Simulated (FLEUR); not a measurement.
```json
{"subject": "EuO: which magnetic order is lowest", "lattice_ang": [[0.0, 2.572, 2.572], [2.572, 0.0, 2.572], [2.572, 2.572, 0.0]], "atoms": [["Eu", 0.0, 0.0, 0.0], ["O", 0.5, 0.5, 0.5]], "method": "PBE with U = 6 eV on Eu f; all-electron FLAPW, Dirac cores, scalar-relativistic bands", "program": "FLEUR MaX-R8.1", "settings_of_one_run": "kmax 3.6 1/bohr, gmax 10.8 1/bohr, muffin tin radii Eu: 2.8, O: 1.71 bohr, lmax Eu: [10, 8], O: [6, 4], hist occupations, smearing width 0.1 eV, mixer Anderson, mixing 0.05, max iterations 120, stop 0.0001 me/bohr³, collinear spin, 10×10×10 k-mesh, double counting FLL, mesh matched on, starting moments 7 0 μB", "cost": "3 runs, 10 min in all on 2 MPI ranks of AMD EPYC 7R43, shared host (the runs of this entry)", "notes": "The run is spin-polarised, with a total moment of 7.00 μB a cell. Only 3 starts were tried; other patterns of signs, canted and longer-period orders were not.", "results": {"lowest_state_found": "ferromagnetic (initial ferro +)", "largest_site_spin_moment": "6.95 μB", "next_finished_state": "antiferromagnetic, 19.7 meV a seeded atom higher"}}
```

[Logs and program files are shortened in this print: banners, set-up blocks, solver, clock and traceback lines can be left out without a mark of their own.]

[Logs are printed without paths, hosts, clocks, repeated set-up lines and the standing remarks that a program may print on its own settings, such as how far it seeks lower states.]

[Hosts, paths, dates, database ids (printed as entryN), source tags and the programs' standing remarks are cut or masked in the printed files.]

[Where a cell is said to come from a database of computed structures, the database is the Materials Project.]
